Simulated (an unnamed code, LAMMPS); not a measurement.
**Molecular dynamics of a frame of liquid (Rb,Li,Cs)Br from 1400 K, run at 600 K (130 atoms)**

Aim: follow a frame of liquid (Rb,Li,Cs)Br from 1400 K, run at 600 K (130 atoms) for a short time with forces from DFT, then look at structure and electrons in the last frame.

Main program and level: unnamed code; Kohn-Sham DFT, PBE, PAW (set soft_2), plane waves.

### Step 1. Set-up

The cell holds 130 atoms: 11 Rb, 26 Li, 28 Cs and 65 Br. Cell: a = 18.583 Å, b = 18.583 Å, c = 18.583 Å, α = 90.0°, β = 90.0°, γ = 90.0°. 130 atoms (11 Rb, 26 Li, 28 Cs, 65 Br) placed at random at 2.6 g/cm³, melted at 1800 K for 10 ps at fixed volume with the Lennard-Jones and Coulomb ion parameters for SPC/E (Joung and Cheatham, J. Phys. Chem. B 112, 9020 (2008)), full charges. Snapshot at the end of a hold of 20 ps at 1400 K and fixed volume.

Before any run, some limits are plain. The starting topology of bonds comes from the classical model, and needn't be the one that DFT or experiment would give. The cell was made at 1400 K but the dynamics is set to 600 K: the trajectory isn't one at 1400 K. The ion parameters were fitted for water, not for melts, so the starting structure of this cell may lie well off the real melt's. The Brillouin zone is sampled at Γ only, in a cell whose shortest periodic width is 19 Å. Spin–orbit coupling is left out, which matters for the levels of the heavy elements.

### Step 2. The classical run that made the cell

A classical potential supplies the starting structure, since it reaches far longer times than DFT.

This step: classical MD, Lennard-Jones and Coulomb ion parameters for SPC/E (Joung and Cheatham, J. Phys. Chem. B 112, 9020 (2008)), full charges (LAMMPS 22 Jul 2025 - Update 4).

File in.lmp:

```
# melt-quench of Rb11Li26Cs28Br65
units metal
atom_style charge
boundary p p p
region box block 0 18.5827 0 18.5827 0 18.5827
create_box 4 box
mass 1 85.4678   # Rb
mass 2 6.9400   # Li
mass 3 132.9055   # Cs
mass 4 79.9040   # Br
create_atoms 1 random 11 25420 NULL overlap 2.2 maxtry 2000
create_atoms 2 random 26 25427 NULL overlap 2.2 maxtry 2000
create_atoms 3 random 28 25434 NULL overlap 2.2 maxtry 2000
create_atoms 4 random 65 25441 NULL overlap 2.2 maxtry 2000
pair_style lj/cut/coul/long 9.0
pair_modify mix arithmetic tail yes
pair_coeff 1 1 0.019302 3.0950   # Rb
pair_coeff 2 2 0.014602 1.4094   # Li
pair_coeff 3 3 0.003897 3.6010   # Cs
pair_coeff 4 4 0.001169 4.9017   # Br
set type 1 charge 1
set type 2 charge 1
set type 3 charge 1
set type 4 charge -1
kspace_style pppm 1.0e-4
neigh_modify delay 0 every 1 check yes
thermo_style custom step time temp pe press density
thermo_modify norm yes
timestep 0.002
thermo 100
min_style cg
minimize 1e-4 1e-4 200 2000
reset_timestep 0
velocity all create 1800 25421 mom yes dist gaussian
# [... 14 lines left out ...]
compute msd all msd com yes
thermo 2500
fix md all nvt temp 1400 1400 0.2
run 10000 post no
print "== T1400: mean square displacement over the hold $(c_msd[4]:%.2f) A^2"
unfix md
uncompute msd
write_dump all custom T1400.dump id type xs ys zs modify sort id
```

The run is started by

```sh
$ lmp -in in.lmp -log none -nocite
```

Numbers of over 12 decimals in the logs are rounded to 6 here.

What it wrote:

```text
LAMMPS (22 Jul 2025 - Update 4)
Created orthogonal box = (0 0 0) to (18.5827 18.5827 18.5827)
Created 11 atoms
Created 26 atoms
Created 28 atoms
Created 65 atoms
PPPM initialization ...
  G vector (1/distance) = 0.30394293
  grid = 12 12 12
  estimated relative force accuracy = 7.5322258e-05
   Step          Time           Temp          PotEng         Press         Density
         0   0              0              2.6128005      453810.35      2.59699
       100   0.2            0             -3.5939015     -5400.1633      2.59699
       136   0.272          0             -3.6187289     -5230.8674      2.59699
[... 21 lines left out ...]
Loop for 5000 steps with 130 atoms
   Step          Time           Temp          PotEng         Press         Density
[... 5 lines left out ...]
Loop for 2500 steps with 130 atoms
   Step          Time           Temp          PotEng         Press         Density
[... 2 lines left out ...]
     12500   25             1395.8086     -3.4228192      3285.5621      2.59699
     15000   30             1385.0175     -3.4414702      48.125333      2.59699
     17500   35             1438.8546     -3.4444071      564.64764      2.59699
     18500   37             1190.8399     -3.387815       363.55856      2.59699
Loop for 10000 steps with 130 atoms
== T1400: mean square displacement over the hold 79.37 A^2
```

### Step 3. Dynamics started at 600 K

A Nosé–Hoover thermostat steers the temperature while disturbing the dynamics little. The time step is 1.0 fs.

File input.yaml:

```yaml
crystal:
  lattice:
    - [18.5827, 0.0, 0.0]
    - [0.0, 18.5827, 0.0]
    - [0.0, 0.0, 18.5827]
  atoms:
    - { symbol: Rb, position: [0.51557, 0.21131, 0.22342] }
    - { symbol: Rb, position: [0.38412, 0.53114, 0.15] }
    - { symbol: Rb, position: [0.25552, 0.05583, 0.48865] }
    - { symbol: Rb, position: [0.88507, 0.67597, 0.6322] }
    - { symbol: Rb, position: [0.47308, 0.84983, 0.61156] }
    - { symbol: Rb, position: [0.18359, 0.27608, 0.19724] }
    - { symbol: Rb, position: [0.9216, 0.68027, 0.16453] }
    - { symbol: Rb, position: [0.63001, 0.24509, 0.02471] }
    - { symbol: Rb, position: [0.56809, 0.10294, 0.44809] }
    - { symbol: Rb, position: [0.85436, 0.88467, 0.35804] }
    - { symbol: Rb, position: [0.69696, 0.79889, 0.0886] }
    - { symbol: Li, position: [0.70301, 0.00201, 0.58675] }
    - { symbol: Li, position: [0.9395, 0.1143, 0.56554] }
    - { symbol: Li, position: [0.17466, 0.45726, 0.8622] }
    - { symbol: Li, position: [0.20778, 0.64681, 0.93666] }
    - { symbol: Li, position: [0.07002, 0.28121, 0.95892] }
    - { symbol: Li, position: [0.60872, 0.64238, 0.71289] }
    - { symbol: Li, position: [0.34956, 0.97641, 0.79474] }
    - { symbol: Li, position: [0.07057, 0.8218, 0.29348] }
    - { symbol: Li, position: [0.35257, 0.31938, 0.03447] }
    - { symbol: Li, position: [0.97131, 0.64145, 0.39195] }
    - { symbol: Li, position: [0.48928, 0.06638, 0.62218] }
    - { symbol: Li, position: [0.18546, 0.04299, 0.66976] }
    - { symbol: Li, position: [0.98953, 0.0459, 0.3498] }
    - { symbol: Li, position: [0.39309, 0.88296, 0.45727] }
    - { symbol: Li, position: [0.92668, 0.29102, 0.43971] }
    - { symbol: Li, position: [0.31712, 0.23676, 0.56233] }
    - { symbol: Li, position: [0.13284, 0.91378, 0.90644] }
    - { symbol: Li, position: [0.95772, 0.27988, 0.16551] }
    - { symbol: Li, position: [0.84227, 0.45411, 0.29326] }
    - { symbol: Li, position: [0.68177, 0.65343, 0.88811] }
    - { symbol: Li, position: [0.34793, 0.37378, 0.37352] }
    [... 92 atom lines left out ...]
    - { symbol: Br, position: [0.99055, 0.77666, 0.37834] }
    - { symbol: Br, position: [0.21945, 0.92272, 0.60508] }
    - { symbol: Br, position: [0.28397, 0.17026, 0.06804] }
    - { symbol: Br, position: [0.70528, 0.91332, 0.47874] }
    - { symbol: Br, position: [0.31095, 0.67581, 0.03975] }
    - { symbol: Br, position: [0.82015, 0.73065, 0.48302] }
kpoints:
  mp_grid: { grid: [1, 1, 1] }
hamiltonian:
  xc: pbe
scf:
  occupations: { method: gaussian, width: 0.025 }
output:
  forces: true
md:
  timestep: 1.0
  n_steps: 59
  ensemble: nvt_nose_hoover
  temperature: 600
  initial_velocities: maxwell_boltzmann
  seed: 6184
```

The run is started by

```sh
$ dft run input.yaml --threads 8 --pin off --max-ram 15872MiB --backend cpu --events-out ev --progress --plain --runs-dir out
```

What it wrote:

```text
Warning: md: disabling space-group detection — thermal motion breaks the input geometry's symmetry, so no spatial operation reduces the k-mesh or symmetrises the density; time reversal is kept, so that k and −k are solved as one point where they differ and the mesh holds both, and exact exchange and, on two spinor components, a DFT+U term hold to it where the run has them: [...]
Engine: dft, aarch64-unknown-linux-gnu
Pseudopotentials: kind: paw
Pseudopotential: Rb, paw, valence charge 9, recommended cutoff 420 eV (normal), Rb.paw
Pseudopotential: Li, paw, valence charge 3, recommended cutoff 420 eV (normal), Li.paw
Pseudopotential: Cs, paw, valence charge 9, recommended cutoff 420 eV (normal), Cs.paw
Pseudopotential: Br, paw, valence charge 7, recommended cutoff 420 eV (normal), Br.paw
[... 5 lines on functional and potentials left out ...]
Crystal: 130 atoms, lattice volume = 6416.917 Å³
Basis set: ecut = 420 eV, 125183 PW (Γ), exchange–correlation on 250×250×250 points (8 copies of the dense FFT grid, shifted against one another)
Bands: 572, of which v1, the nominal top of the filled ones, is band 442 counted from 1 (441 counted from 0)
Symmetry: 1 space group operations
k-points: 1
[... 9 lines on functional and potentials left out ...]
Initial density: superposition of atomic densities (neutral atoms: chi_scale 0, normalization atom), corrected by the library's trained network
Initial wavefunctions: pseudopotential atomic-orbital guess
Functional: x = pbe(κ = 0.804, μ = 0.219515), c = pbe(β = 0.066725)
SCF iter   1: F=—  HF=-381141.075885 eV  |F-HF|=—  |Δ(HF+E_count)|=         —  Δρ=9.26e-4  dr2=2.46e-1  ethr=1.77e-3  ⟨swp⟩=8.0  Hψ=2566  notcnv=0  defer=109
preconditioner: auto → Resta (q_TF=auto, 1.961 Å⁻¹)  ε∞=2.5  [insulator: Δε(μ)=2.581 eV  Ē_g=10.507 eV  σ=0.025 eV  W_gap=1.00  n_scr=798 (ndim 8)  ℏωp=12.7 eV  f_vac=0.228  D(μ)=0.00/eV (n_scr^D=0)  ε∞_Penn≈2.5]
SCF iter   2: F=—  HF=-381140.999995 eV  |F-HF|=—  |Δ(HF+E_count)|=   7.59e-2  Δρ=4.20e-4  dr2=4.89e-2  ethr=2.78e-5  ⟨swp⟩=2.0  Hψ=1040  notcnv=0  defer=125
SCF iter   3: F=—  HF=-381140.992274 eV  |F-HF|=—  |Δ(HF+E_count)|=   7.72e-3  Δρ=1.53e-4  dr2=6.01e-3  ethr=5.53e-6  ⟨swp⟩=2.0  Hψ=857  notcnv=0  defer=125
SCF iter   4: F=—  HF=-381140.992292 eV  |F-HF|=—  |Δ(HF+E_count)|=   1.81e-5  Δρ=4.97e-5  dr2=3.92e-4  ethr=6.80e-7  ⟨swp⟩=2.0  Hψ=760  notcnv=0  defer=125
SCF iter   5: F=—  HF=-381140.992375 eV  |F-HF|=—  |Δ(HF+E_count)|=   8.28e-5  Δρ=1.50e-5  dr2=3.11e-5  ethr=4.44e-8  ⟨swp⟩=2.0  Hψ=852  notcnv=0  defer=125
SCF iter   6: F=—  HF=-381140.988076 eV  |F-HF|=—  |Δ(HF+E_count)|=   4.30e-3  Δρ=4.12e-6  dr2=2.32e-6  ethr=3.52e-9  ⟨swp⟩=2.0  Hψ=1011  notcnv=0  defer=125
SCF iter   7: F=—  HF=-381140.988078 eV  |F-HF|=—  |Δ(HF+E_count)|=   1.23e-6  Δρ=1.13e-6  dr2=1.85e-7  ethr=2.63e-10  ⟨swp⟩=3.0  Hψ=830  notcnv=0  defer=125
SCF iter   8: F=-381140.988078 eV  HF=-381140.988078 eV  |F-HF|=1.40e-9  |Δ(HF+E_count)|=   6.69e-8  Δρ=3.07e-7  dr2=1.32e-8  ethr=1.13e-11  ⟨swp⟩=4.0  Hψ=1837  notcnv=0
SCF 1 converged in 8 iterations: F = -381140.988078 eV  dr2 = 1.32e-8
  greatest PAW one-centre occupation: 1.000 electrons in one spin orbital (limit 2), on the Li atom at site 16 (counted from 0), in its partial waves of l = 0
md step     0: t =     0.00 fs  T =   600.0 K  F+E_penalty+E_count = -381140.98807761 eV  E_kin = 10.004724 eV  conserved = -381130.98335370 eV  (8 SCF iters)
[... from here on, the SCF cycles and remarks between the steps are left out ...]
md step     1: t =     1.00 fs  T =   600.6 K  F+E_penalty+E_count = -381140.99760502 eV  E_kin = 10.014249 eV  conserved = -381130.98335575 eV  (6 SCF iters)
md step     2: t =     2.00 fs  T =   601.7 K  F+E_penalty+E_count = -381141.01574028 eV  E_kin = 10.032376 eV  conserved = -381130.98336125 eV  (6 SCF iters)
md step     3: t =     3.00 fs  T =   603.3 K  F+E_penalty+E_count = -381141.04241909 eV  E_kin = 10.059038 eV  conserved = -381130.98337024 eV  (6 SCF iters)
md step     4: t =     4.00 fs  T =   605.4 K  F+E_penalty+E_count = -381141.07752732 eV  E_kin = 10.094115 eV  conserved = -381130.98338271 eV  (6 SCF iters)
md step     5: t =     5.00 fs  T =   608.0 K  F+E_penalty+E_count = -381141.12090198 eV  E_kin = 10.137441 eV  conserved = -381130.98339285 eV  (2 SCF iters)
md step     6: t =     6.00 fs  T =   611.0 K  F+E_penalty+E_count = -381141.17233326 eV  E_kin = 10.188795 eV  conserved = -381130.98340532 eV  (3 SCF iters)
md step     7: t =     7.00 fs  T =   614.6 K  F+E_penalty+E_count = -381141.23156778 eV  E_kin = 10.247908 eV  conserved = -381130.98342360 eV  (2 SCF iters)
md step     8: t =     8.00 fs  T =   618.6 K  F+E_penalty+E_count = -381141.29831275 eV  E_kin = 10.314478 eV  conserved = -381130.98344433 eV  (3 SCF iters)
md step     9: t =     9.00 fs  T =   623.0 K  F+E_penalty+E_count = -381141.37223991 eV  E_kin = 10.388161 eV  conserved = -381130.98346843 eV  (2 SCF iters)
md step    10: t =    10.00 fs  T =   627.8 K  F+E_penalty+E_count = -381141.45298977 eV  E_kin = 10.468582 eV  conserved = -381130.98349552 eV  (6 SCF iters)
md step    11: t =    11.00 fs  T =   633.0 K  F+E_penalty+E_count = -381141.54017421 eV  E_kin = 10.555338 eV  conserved = -381130.98352216 eV  (2 SCF iters)
md step    12: t =    12.00 fs  T =   638.6 K  F+E_penalty+E_count = -381141.63337758 eV  E_kin = 10.647991 eV  conserved = -381130.98355001 eV  (3 SCF iters)
md step    13: t =    13.00 fs  T =   644.5 K  F+E_penalty+E_count = -381141.73215537 eV  E_kin = 10.746072 eV  conserved = -381130.98358029 eV  (2 SCF iters)
md step    14: t =    14.00 fs  T =   650.6 K  F+E_penalty+E_count = -381141.83603077 eV  E_kin = 10.849080 eV  conserved = -381130.98361374 eV  (3 SCF iters)
md step    15: t =    15.00 fs  T =   657.1 K  F+E_penalty+E_count = -381141.94448856 eV  E_kin = 10.956473 eV  conserved = -381130.98365168 eV  (2 SCF iters)
md step    16: t =    16.00 fs  T =   663.7 K  F+E_penalty+E_count = -381142.05696834 eV  E_kin = 11.067662 eV  conserved = -381130.98369413 eV  (3 SCF iters)
md step    17: t =    17.00 fs  T =   670.6 K  F+E_penalty+E_count = -381142.17285599 eV  E_kin = 11.182000 eV  conserved = -381130.98374270 eV  (2 SCF iters)
md step    18: t =    18.00 fs  T =   677.6 K  F+E_penalty+E_count = -381142.29147720 eV  E_kin = 11.298785 eV  conserved = -381130.98379567 eV  (3 SCF iters)
md step    19: t =    19.00 fs  T =   684.7 K  F+E_penalty+E_count = -381142.41209215 eV  E_kin = 11.417242 eV  conserved = -381130.98385415 eV  (2 SCF iters)
md step    20: t =    20.00 fs  T =   691.9 K  F+E_penalty+E_count = -381142.53389521 eV  E_kin = 11.536531 eV  conserved = -381130.98391852 eV  (6 SCF iters)
md step    21: t =    21.00 fs  T =   699.0 K  F+E_penalty+E_count = -381142.65601958 eV  E_kin = 11.655749 eV  conserved = -381130.98398846 eV  (3 SCF iters)
md step    22: t =    22.00 fs  T =   706.1 K  F+E_penalty+E_count = -381142.77754967 eV  E_kin = 11.773954 eV  conserved = -381130.98405533 eV  (2 SCF iters)
md step    23: t =    23.00 fs  T =   713.1 K  F+E_penalty+E_count = -381142.89754184 eV  E_kin = 11.890163 eV  conserved = -381130.98412144 eV  (3 SCF iters)
[...]
md step    52: t =    52.00 fs  T =   827.3 K  F+E_penalty+E_count = -381145.24271712 eV  E_kin = 13.795516 eV  conserved = -381130.98446758 eV  (2 SCF iters)
md step    53: t =    53.00 fs  T =   829.4 K  F+E_penalty+E_count = -381145.30797725 eV  E_kin = 13.830592 eV  conserved = -381130.98444573 eV  (3 SCF iters)
md step    54: t =    54.00 fs  T =   831.3 K  F+E_penalty+E_count = -381145.37106578 eV  E_kin = 13.862372 eV  conserved = -381130.98439798 eV  (2 SCF iters)
md step    55: t =    55.00 fs  T =   833.1 K  F+E_penalty+E_count = -381145.43282397 eV  E_kin = 13.891697 eV  conserved = -381130.98432702 eV  (3 SCF iters)
md step    56: t =    56.00 fs  T =   834.8 K  F+E_penalty+E_count = -381145.49444009 eV  E_kin = 13.919752 eV  conserved = -381130.98424277 eV  (2 SCF iters)
md step    57: t =    57.00 fs  T =   836.5 K  F+E_penalty+E_count = -381145.55735382 eV  E_kin = 13.947976 eV  conserved = -381130.98415128 eV  (3 SCF iters)
md step    58: t =    58.00 fs  T =   838.3 K  F+E_penalty+E_count = -381145.62308465 eV  E_kin = 13.977883 eV  conserved = -381130.98406172 eV  (2 SCF iters)
md step    59: t =    59.00 fs  T =   840.3 K  F+E_penalty+E_count = -381145.69300606 eV  E_kin = 14.010827 eV  conserved = -381130.98399677 eV  (6 SCF iters)
SCF converged after 6 iterations
Free energy (F): -381145.693006 eV
Harris-Foulkes:  -381145.693006 eV  (|F-HF|=6.52e-9)
Internal energy: -381145.693006 eV  (E = F + TS)
E sigma→0 (E₀):  -381145.693006 eV
Fermi energy:    1.836887 eV
--- Per-component energies (eV) ---
  E_band       = -7930.224854
  E_kinetic    = 15364.208172
  E_local      = -45646.394758  (includes V_loc(G=0)·N_el)
  E_nonlocal   = 6448.731621
  E_hartree    = 15076.593991
  E_xc         = -23825.501490
  E_vxc        = -12180.896060  (∫ρ·V_xc dr)
  E_paw        = -317240.723219  (= ΣΔE_a)
  E_vpaw       = -2069.064740  (= ΣTr[D̂ρ^β])
  E_aug_tail   = 0.000294  (compensation charges beyond the density's cutoff)
  E_ewald      = -31322.607618
  E_smearing   = -0.000000  (= −TS)
  E_closure    = -0.000000  (closes the sum)
  Σ components = -381145.693006   (vs F -381145.693006, Δ=0.00e0)
--- Forces (eV/Å), atoms counted from 1 ---
  atom   1  Rb    -0.00893631     0.07231654    -0.13161438
  atom   2  Rb     0.13878524    -0.04386700     0.27186578
  atom   3  Rb     0.01634235     0.48729414    -0.34903752
  atom   4  Rb    -0.15093869    -0.13197697     0.26585671
  atom   5  Rb    -0.13374658     0.35281292    -0.02230618
  atom   6  Rb     0.05601825    -0.10983207    -0.01379078
  atom   7  Rb     0.09241910     0.22204218    -0.26486810
  atom   8  Rb     0.20684375    -0.09885982     0.25605088
  atom   9  Rb     0.28875559     0.07680903    -0.15711440
  atom  10  Rb     0.29721103     0.45239095     0.24013975
  atom  11  Rb     0.25391199    -0.12660519    -0.42109345
  atom  12  Li    -0.02450341     0.30079545    -0.65930457
  atom  13  Li     0.51982074     0.25740877     0.55827948
  atom  14  Li    -0.61491805    -0.47659336    -0.09332748
[...]
atom 129  Br     0.41689198    -0.50536864     0.31943156
  atom 130  Br     0.28291954    -0.45385256    -0.21625200
  max |Σ_I F_I| component: 5.71e-5 eV/Å
--- MD trajectory: 59 steps, t = 0.0 → 59.0 fs ---
  final state: T = 840.3 K   F+E_penalty+E_count = -381145.69300606 eV   E_kin = 14.010827 eV
  conserved energy: peak-to-peak 1.114e-3 eV (8.568e-6 eV/atom) over 59.0 fs
```

The job ended after 27 min (8 threads of Arm Neoverse V2, shared host; peak memory 9.2 GiB).

The program notes that it switched symmetry off.

Rows from the run:

```tsv
time (fs)	T (K)	potential (meV/atom)	conserved (meV/atom)
0.0	600	0.0	0.00
4.0	605	-0.7	0.00
8.0	619	-2.4	0.00
12.0	639	-5.0	0.00
16.0	664	-8.2	0.00
20.0	692	-11.9	0.00
24.0	720	-15.6	-0.01
28.0	744	-18.9	-0.01
31.0	759	-20.9	-0.01
35.0	774	-23.2	-0.01
39.0	787	-25.3	-0.01
43.0	800	-27.5	-0.01
47.0	814	-29.9	-0.01
51.0	825	-32.2	-0.01
55.0	833	-34.2	-0.01
59.0	840	-36.2	0.00
```

Mean square displacement from the first frame to the last: Rb 0.063 Å², Li 0.57 Å², Cs 0.052 Å², Br 0.066 Å².

Table of mean square displacement by time lag:

```tsv
time lag (fs)	Br (Å²)	Cs (Å²)	Li (Å²)	Rb (Å²)
1.0	2.1e-5	1.6e-5	2.9e-4	1.9e-5
2.0	8.3e-5	6.5e-5	0.00115	7.5e-5
3.0	1.9e-4	1.5e-4	0.00259	1.7e-4
5.0	5.2e-4	4.1e-4	0.00718	4.7e-4
7.0	0.00102	7.9e-4	0.0140	9.2e-4
8.0	0.00133	0.00104	0.0183	0.00121
9.0	0.00168	0.00131	0.0231	0.00153
10.0	0.00208	0.00162	0.0284	0.00188
13.0	0.00350	0.00274	0.0476	0.00318
14.0	0.00406	0.00318	0.0549	0.00369
15.0	0.00466	0.00365	0.0628	0.00424
16.0	0.00529	0.00415	0.0711	0.00482
17.0	0.00597	0.00468	0.0798	0.00544
20.0	0.00824	0.00647	0.109	0.00753
21.0	0.00907	0.00712	0.119	0.00830
22.0	0.00995	0.00781	0.130	0.00910
23.0	0.0109	0.00854	0.141	0.00994
25.0	0.0128	0.0101	0.163	0.0117
27.0	0.0149	0.0117	0.187	0.0137
28.0	0.0160	0.0126	0.200	0.0147
30.0	0.0183	0.0144	0.225	0.0169
```

Over the second half of 59 fs the temperature averages 803 K, rising from about 766 to 835 K (means over the first and last quarter of that half). The conserved energy stays within 0.0086 meV/atom, peak to peak. From first frame to last Li has the largest mean square displacement, 0.57 Å² at the end; the farthest move is 1.34 Å. The mean temperature of 803 K lies well off the 600 K of the input, so the thermostat hasn't yet brought the run to equilibrium. The run spans 0.06 ps, too short for its means to be equilibrium values.

[end of part 1 of 2]

[Logs are printed without paths, hosts, clocks, repeated set-up lines and the standing remarks that a program may print on its own settings, such as how far it seeks lower states.]

[Hosts, paths, dates, database ids (printed as entryN), source tags and the programs' standing remarks are cut or masked in the printed files.]
